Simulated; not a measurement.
# EuNiGe3: easy axis and its convergence, part 2 of 2

Wanted: the anisotropy energy of EuNiGe3 on more than one mesh.

Plane-wave spin-polarised DFT; first run at PBEsol with U = 6 eV on Eu f; each input names its own settings.

So far: Set-up; Self-consistent state; Anisotropy on a 8×8×8 mesh.

### Step 3. Anisotropy on a 8×8×8 mesh (continued)

Level of this step: PBEsol with U = 6 eV on Eu f; plane-wave spin-polarised DFT, collinear, default PAW files, magnetocrystalline anisotropy from one run's states.

Force theorem, second variation; meV a cell from the first direction. Anisotropy, by row:

| x | y | z | energy (meV) | energy tetrahedra (meV) | beyond first order (meV) | spread (meV) | spread tetrahedra (meV) | on atom Eu1 (meV) | on atom Ni2 (meV) | on atom Ge3 (meV) | on atom Ge4 (meV) | on atom Ge5 (meV) |
| --- | --- | --- | --- | --- | --- | --- | --- | --- | --- | --- | --- | --- |
| 0 | 0 | 1 | 0 | 0 | 0.104 | 0 | 0 | 0 | 0 | 0 | 0 | 0 |
| -0.7071 | 0.7071 | 0 | -0.008283 | 0.05718 | 0.1038 | 0.3302 | 1.134 | 0.01528 | 0.008684 | 0.0211 | 0.0211 | -0.07206 |
| -1 | 0 | 0 | 9.62e-4 | 0.06457 | 0.1028 | 0.2807 | 1.074 | 0.0305 | 0.008671 | 0.02627 | 0.01526 | -0.07267 |
| -0.5 | 0.5 | 0.7071 | -0.005147 | 0.02547 | 0.103 | 0.2196 | 0.6376 | 0.006487 | 0.004189 | 0.0106 | 0.0106 | -0.03625 |

Energies count from the first direction. The columns «spread» are the scatter between sub-meshes. A cell here is the cell of the run, with 5 atoms. «Beyond first order» is the run's estimate of what its approximation leaves out. The last columns give the parts found on single atoms, which need not add up to the whole.

The directions spread over 0.00925 meV a cell, the easiest of those tried, (-0.71, 0.71, 0.00), lying 90° from the conventional c axis. The largest of the run's measures of uncertainty (scatter between sub-meshes where computed, gap between the sums, terms beyond first order) is 1.13 meV.

### Step 4. Anisotropy on a 16×16×16 mesh

Differences of this size are sensitive to the sampling, so the pass is repeated on another mesh.

Input file input.yaml:

```yaml
crystal:
  lattice:
    - [-2.16576158, 2.16576158, 4.90647987]
    - [2.16576158, -2.16576158, 4.90647987]
    - [2.16576158, 2.16576158, -4.90647987]
  atoms:
    - { symbol: Eu, position: [0.00163299, 0.00163299, 0.0], spin: 6.9 }
    - { symbol: Ni, position: [0.34593768, 0.34593768, 0.0] }
    - { symbol: Ge, position: [0.24737291, 0.74737291, 0.5] }
    - { symbol: Ge, position: [0.74737291, 0.24737291, 0.5] }
    - { symbol: Ge, position: [0.58318451, 0.58318451, 0.0] }
magnetization:
  spin_polarized: true
kpoints:
  mp_grid: { grid: [12, 12, 12] }
hamiltonian:
  xc: pbesol
  hubbard: { sites: [{ species: Eu, l: f, u_eff: 6.0 }] }
scf:
  occupations: { method: fermi_dirac, width: 0.15 }
  lower_state_search: "off"
output:
  eigenstates:
    nscf_kmesh: { grid: [16, 16, 16] }
    top_band: c117
    magnetocrystalline_anisotropy: {}
checkpoint:
  read: ground.run
```

Command:

```
> dft run input.yaml --threads 4 --pin off --max-ram 8192MiB --backend cpu --events-out ev --progress --plain --runs-dir out
```

Numbers of over 12 decimals in the logs are rounded to 6 here.

Output:

```text
[...]
Crystal: 5 atoms, lattice volume = 92.056 Å³
Basis set: ecut = 420 eV, 1761 PW (Γ)
Bands: 52, of which v1, the nominal top of the filled ones, is band 39 counted from 1 (38 counted from 0)
Symmetry: 8 space group operations
[...]
k-points: 163 of 1728 (time reversal used)
[...]
SCF iter   3: F=-27232.540427 eV  HF=-27232.540427 eV  |F-HF|=3.38e-10  |Δ(HF+E_count)|=  3.31e-10  Δρ=6.57e-7 (↑6.57e-7 ↓4.73e-7)  dr2=1.06e-9  dr2_m=2.07e-11  M=6.960 μB ∫|m|=7.164 μB  ethr=4.23e-12  ⟨swp⟩=1.3  Hψ=39305  notcnv=0
SCF 1 converged in 3 iterations: F = -27232.540427 eV  dr2 = 1.06e-9
[...]
Magnetocrystalline anisotropy: 0 of 349 k-points coupled
Magnetocrystalline anisotropy: 43 of 349 k-points coupled
[...]
Magnetocrystalline anisotropy: 349 of 349 k-points coupled
[...]
SCF converged after 3 iterations
Magnetization: 6.9605 μB (41.9802 up, 35.0198 down)
Absolute magnetization: 7.1636 μB (∫|ρ↑−ρ↓|, with the PAW one-centre terms)
[...]
Per-site moments (μB) at R_I (Å): [(6.875802, 1.305839), (-0.030480, 0.960339), (-0.012819, 0.978419), (-0.012819, 0.978419), (-0.010949, 0.960339)]
Free energy (F): -27232.540427 eV
[...]
Internal energy: -27232.415026 eV  (E = F + TS)
E sigma→0 (E₀):  -27232.477726 eV
Entropy (-TS):   -0.125402 eV (-25.080 meV/atom)
Fermi energy:    13.078861 eV
[...]
--- Band table (eV; the first three rows and the last of 326) ---
  k-point 0 ↑: bands = [... 35 lower, 11.1856, 11.2877, 11.3724, 11.4216, 11.5895, 11.5895, 13.3021, 13.6199, ... 9 higher]
  k-point 1 ↑: bands = [... 35 lower, 11.1849, 11.2447, 11.3717, 11.3875, 11.6712, 11.7426, 12.7758, 12.8570, ... 9 higher]
  k-point 2 ↑: bands = [... 35 lower, 11.1806, 11.2347, 11.3596, 11.4090, 11.7117, 11.8614, 11.8962, 12.8430, ... 9 higher]
  k-point 162 ↓: bands = [... 35 lower, 14.8651, 14.8651, 15.3274, 15.8132, 16.2730, 16.2730, 16.4299, 17.3267, ... 9 higher]
Occupation matrices written to <dir>
```

Wall time 9.2 min (4 threads of Arm Neoverse V2, shared host); peak memory 3.2 GiB; 36 min of CPU time.

Numbers from this step:

```
free energy                     : -27232.5404 eV
magnetization                   : 6.960 μB
symmetry operations             : 8
final state                     : ferromagnetic
electrons in the Hubbard shells : 6.955 electrons
kernel scale                    : 1.004
Goldstone residual              : 0.006268
uniaxial constants K1, K2       : -0.01462, 0.007538 meV
K1, K2 by tetrahedra            : -0.01944, -0.01984 meV
```

Force theorem, second variation; meV a cell from the first direction. Anisotropy, by row:

| x | y | z | energy (meV) | energy tetrahedra (meV) | beyond first order (meV) | spread (meV) | spread tetrahedra (meV) | on atom Eu1 (meV) | on atom Ni2 (meV) | on atom Ge3 (meV) | on atom Ge4 (meV) | on atom Ge5 (meV) |
| --- | --- | --- | --- | --- | --- | --- | --- | --- | --- | --- | --- | --- |
| 0 | 0 | 1 | 0 | 0 | 0.1039 | 0 | 0 | 0 | 0 | 0 | 0 | 0 |
| -0.7071 | 0.7071 | 0 | -0.01162 | -0.04431 | 0.1038 | 0.05991 | 0.2321 | 0.01564 | 0.007743 | 0.02131 | 0.02131 | -0.07569 |
| -1 | 0 | 0 | -0.002548 | -0.03425 | 0.1028 | 0.06873 | 0.2409 | 0.03065 | 0.007719 | 0.02706 | 0.01486 | -0.07628 |
| -0.5 | 0.5 | 0.7071 | -0.006561 | -0.01594 | 0.103 | 0.03718 | 0.1652 | 0.006984 | 0.003704 | 0.01073 | 0.01073 | -0.03802 |

The directions spread over 0.0116 meV a cell, the easiest of those tried, (-0.71, 0.71, 0.00), lying 90° from the conventional c axis. The largest of the run's measures of uncertainty (scatter between sub-meshes where computed, gap between the sums, terms beyond first order) is 0.241 meV.

### Step 5. Convergence

| mesh | range of energies (meV a cell) | easiest, from c (°) | time |
| --- | --- | --- | --- |
| 8×8×8 | 0.00925 | 90 | 2.6 min |
| 16×16×16 | 0.0116 | 90 | 9.2 min |

### Step 6. What came out

- spread of the directions' energies: 0.0116 meV a cell
- largest measure of uncertainty: 0.241 meV

What this shows: The easy direction is not determined: the directions spread over 0.0116 meV a cell, while its error estimate, its scatter between sub-meshes or the gap between its two sums reaches 0.241 meV. Between the last two meshes the direction of the smeared sum stays and the size goes from 0.00925 to 0.0116 meV, so the size is not converged. The sum by tetrahedra picks another easy direction than the smeared sum on 8×8×8.

**Limits.** The dipole–dipole energy is not included. The cell is a computed entry of a database, at its computed volume; whether it is the phase that this substance takes at low temperature was not checked, so the results belong to this structure alone. The 4f shell is half filled, so it carries no orbital moment to first order.

[Logs and program files are shortened in this print: banners, set-up blocks, solver, clock and traceback lines can be left out without a mark of their own.]

[Logs are printed without paths, hosts, clocks, repeated set-up lines and the standing remarks that a program may print on its own settings, such as how far it seeks lower states.]

[Hosts, paths, dates, database ids (printed as entryN), source tags and the programs' standing remarks are cut or masked in the printed files.]

[Where a cell is said to come from a database of computed structures, the database is the Materials Project.]
